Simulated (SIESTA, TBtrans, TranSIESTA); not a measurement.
# 1,7-heptanediamine between two Au chains: electron transport, part 6 of 6

The experiment to be met: break-junction conductances of alkanediamines with 2 to 8 carbon atoms on gold decay with β = 0.91 ± 0.03 per methylene group (Single-molecule circuits with well-defined molecular conductance (2006), arXiv cond-mat/0603281). Aim: the current through 1,7-heptanediamine between two Au chains as the bias grows, with the potential solved under bias. The current runs along the third cell vector; the first and last atoms are layers of the leads.

SIESTA 5.4.2, TranSIESTA 5.4.2 and TBtrans 5.4.2; PBE, numerical atomic orbitals (DZP), PseudoDojo norm-conserving files converted to PSML; Green functions with half-infinite leads (the session's first sound run).

So far, transmission at the Fermi level: step 4 (T(E) at 0 V) 7.5e-5; step 12 (bias 1 V) 6.9e-5; step 15 (case bias reversed, bias -0.2 V) 6.7e-5; step 16 (case bias reversed, bias -0.4 V) 7.0e-5; step 18 (case bias reversed, bias -0.6 V) 7.2e-5.

**19. Comparing the runs (continued)**

The runs together. The transmission by energy, zero at the mean Fermi level:

| energy (eV) | -0.6 | -0.4 | 0.2 | 0.4 | 0.8 | 1 |
| --- | --- | --- | --- | --- | --- | --- |
| -2.0000 | 0.00238 | 0.00372 | 0.00830 | 0.00372 | 0.00554 | 0.00163 |
| -1.9250 | 0.00200 | 0.00446 | 0.0103 | 0.00446 | 0.00146 | 0.00534 |
| -1.8250 | 0.00292 | 0.00560 | 0.00714 | 0.00560 | 0.00139 | 9.4e-4 |
| -1.7500 | 0.00370 | 0.00448 | 0.00423 | 0.00447 | 0.00203 | 0.00102 |
| -1.5000 | 0.00134 | 0.00116 | 0.00107 | 0.00116 | 0.00164 | 0.00187 |
| -1.2500 | 5.2e-4 | 5.2e-4 | 5.0e-4 | 5.2e-4 | 5.8e-4 | 6.7e-4 |
| -1.0000 | 2.9e-4 | 3.0e-4 | 2.9e-4 | 3.0e-4 | 3.1e-4 | 3.3e-4 |
| -0.7500 | 2.1e-4 | 1.9e-4 | 1.9e-4 | 1.9e-4 | 2.1e-4 | 2.0e-4 |
| -0.5000 | 1.3e-4 | 1.4e-4 | 1.4e-4 | 1.4e-4 | 1.2e-4 | 1.3e-4 |
| -0.2500 | 1.0e-4 | 1.1e-4 | 9.1e-5 | 1.1e-4 | 9.7e-5 | 9.8e-5 |
| 0.0000 | 7.2e-5 | 7.0e-5 | 6.7e-5 | 7.0e-5 | 7.1e-5 | 6.9e-5 |
| 0.2500 | 5.4e-5 | 5.2e-5 | 5.2e-5 | 5.2e-5 | 4.5e-5 | 5.0e-5 |
| 0.5000 | 3.7e-5 | 3.7e-5 | 3.7e-5 | 3.7e-5 | 3.7e-5 | 3.8e-5 |
| 0.7500 | 2.7e-5 | 2.7e-5 | 2.6e-5 | 2.7e-5 | 2.7e-5 | 2.8e-5 |
| 1.0000 | 2.0e-5 | 2.0e-5 | 2.0e-5 | 2.0e-5 | 2.0e-5 | 2.1e-5 |
| 1.2500 | 1.6e-5 | 1.5e-5 | 1.5e-5 | 1.5e-5 | 1.6e-5 | 1.6e-5 |
| 1.5000 | 1.2e-5 | 1.2e-5 | 1.2e-5 | 1.2e-5 | 1.2e-5 | 1.3e-5 |
| 1.7500 | 1.0e-5 | 1.0e-5 | 1.0e-5 | 1.0e-5 | 1.0e-5 | 1.0e-5 |
| 2.0000 | 8.2e-6 | 8.2e-6 | 8.2e-6 | 8.2e-6 | 8.2e-6 | 8.2e-6 |

**20. The I-V curve, case bias reversed**

This step: PBE, numerical atomic orbitals (DZP), PseudoDojo norm-conserving files converted to PSML; open system by non-equilibrium Green functions (SIESTA post-processed).

Current through one cell, both spins against bias:

| bias (V) | self-consistent (nA) | from the zero-bias transmission (nA) |
| --- | --- | --- |
| 0.000 | 0 | 0 |
| -0.200 | -1.09 | -1.14 |
| -0.400 | -2.24 | -2.19 |
| -0.600 | -3.40 | -3.36 |

**21. The electrode run with other settings**

This step: PBE, numerical atomic orbitals (DZP), PseudoDojo norm-conserving files converted to PSML; periodic bulk run (SIESTA 5.4.2).

System of this step: principal layer of the lead. The cell holds 3 atoms: 3 Au. Its edges and angles: a = 10.609 Å, b = 10.902 Å, c = 7.800 Å, α = 90.0°, β = 90.0°, γ = 90.0°. Vacuum lies along a and b. The structure's axis is c.

ELEC.fdf

```
SystemLabel ELEC
NumberOfAtoms 3
NumberOfSpecies 4
%block ChemicalSpeciesLabel
  1 79 Au
  2 1 H
  3 7 N
  4 6 C
%endblock ChemicalSpeciesLabel
LatticeConstant 1.0 Ang
%block LatticeVectors
  10.609207 0.000000 0.000000
  0.000000 10.901549 0.000000
  0.000000 0.000000 7.800000
%endblock LatticeVectors
AtomicCoordinatesFormat Ang
%block AtomicCoordinatesAndAtomicSpecies
  5.304603 5.450774 1.300000 1
  5.304603 5.450774 3.900000 1
  5.304603 5.450774 6.500000 1
%endblock AtomicCoordinatesAndAtomicSpecies
XC.Functional GGA
XC.Authors PBE
PAO.BasisSize DZP
PAO.EnergyShift 0.01 Ry
PAO.SplitNorm 0.15
Mesh.Cutoff 300 Ry
ElectronicTemperature 300 K
Spin non-polarized
MaxSCFIterations 50
SCF.MustConverge true
SCF.DM.Tolerance 0.0001
SCF.H.Tolerance 0.001 eV
SCF.Mixer.Method Pulay
SCF.Mixer.Weight 0.1
SCF.Mixer.History 10
WriteMullikenPop 1
%block kgrid.MonkhorstPack
  1 0 0 0.0
  0 1 0 0.0
  0 0 40 0.0
%endblock kgrid.MonkhorstPack
Diag.ParallelOverK true
TS.HS.Save true
TS.DE.Save true
```

Started as:

```sh
OMP_NUM_THREADS=1 mpirun -n 4 siesta ELEC.fdf > main.v0.lead.out
```

The program printed:

```text
[citations, the echo of the input, basis dumps, timers and the abort block are left out]
Parallelisations: MPI
NetCDF support
NetCDF-4 support
Lua support
DFT-D3 support

Runtime information:

                           ***********************
                           *  WELCOME TO SIESTA  *
                           ***********************

 NOTE: Siesta V5 introduces some new defaults for basis-set generation
 NOTE: which might lead to slightly different numerical results.
 NOTE: Please see the manual for full details and compatibility measures.

reinit: Reading from file ELEC.fdf

reinit: -----------------------------------------------------------------------
reinit: System Name:
reinit: -----------------------------------------------------------------------
reinit: System Label: ELEC
reinit: -----------------------------------------------------------------------

initatom: Reading input for the pseudopotentials and atomic orbitals ----------
Species number:   1 Atomic number:   79 Label: Au
Species number:   2 Atomic number:    1 Label: H
Species number:   3 Atomic number:    7 Label: N
Species number:   4 Atomic number:    6 Label: C

Ground state valence configuration (from tables):   6s01  6p00  5d10  5f00
Ground state valence configuration (from tables):   1s01  2p00  3d00  4f00
Ground state valence configuration (from tables):   2s02  2p03  3d00  4f00
Ground state valence configuration (from tables):   2s02  2p02  3d00  4f00

---- Processing specs for species: Au
pseudo_read: ERROR: Pseudopotential file not found: Au.{vps,psf,psml}

Stopping Program from Node:    0
Stopping Program from Node:    0
```

Wall time 0.54 s (4 MPI ranks of Arm Neoverse N1, shared host); peak memory 0.27 GiB.

The input was rejected at the start.

The fault put into the input: a pseudopotential set that isn't there (pseudo = "dojo-sr-scan-0.4").

The files named were not found; the set has to be one that is installed.

**22. Outcome**

```json
{
  "conductance, first run": "7.7e-5 G₀",
  "current at 1 V, first run": "5.75 nA",
  "current at -0.6 V, bias reversed": "-3.40 nA"
}
```

In words: The junction conducts 7.7e-5 G0 at zero bias and carries 5.75 nA at 1 V. At ±0.6 V the two polarities carry the same current, as the symmetry of the junction demands. The junction passes 0.0043 % of what the lead's channels allow (their thermal mean is 1.78), which is tunnelling. At 1 V the self-consistent current is 0.96 times what the zero-bias transmission gives. The geometry stands as built, unrelaxed; at zero bias the first case bears forces up to 4.4 eV/Å on atoms away from the electrode layers. The open region's charge is off by over 0.1 electron in 6 of the runs shown, so levels there can be shifted. Semilocal functionals misplace molecular levels, as a rule towards the Fermi level. A band edge of the lead lies within 0.04 eV of the Fermi level in the case first run, so small shifts move those values. The leads are evenly spaced chains of single atoms, an idealisation: real ones can dimerise or buckle, and some carry moments. Spin-orbit coupling is left out. Of the session's 25 records, 6 are not shown: repeated electrode runs and relaxations, cycles of the same form as earlier ones, some side tests of settings, or summaries that rest on unsound runs.

[Logs are printed without paths, hosts, clocks, repeated set-up lines and the standing remarks that a program may print on its own settings, such as how far it seeks lower states.]

[Hosts, paths, dates, database ids (printed as entryN), source tags and the programs' standing remarks are cut or masked in the printed files.]

[The hand estimate by Mott's formula is printed only where it lies within 25 % of the full integral.]
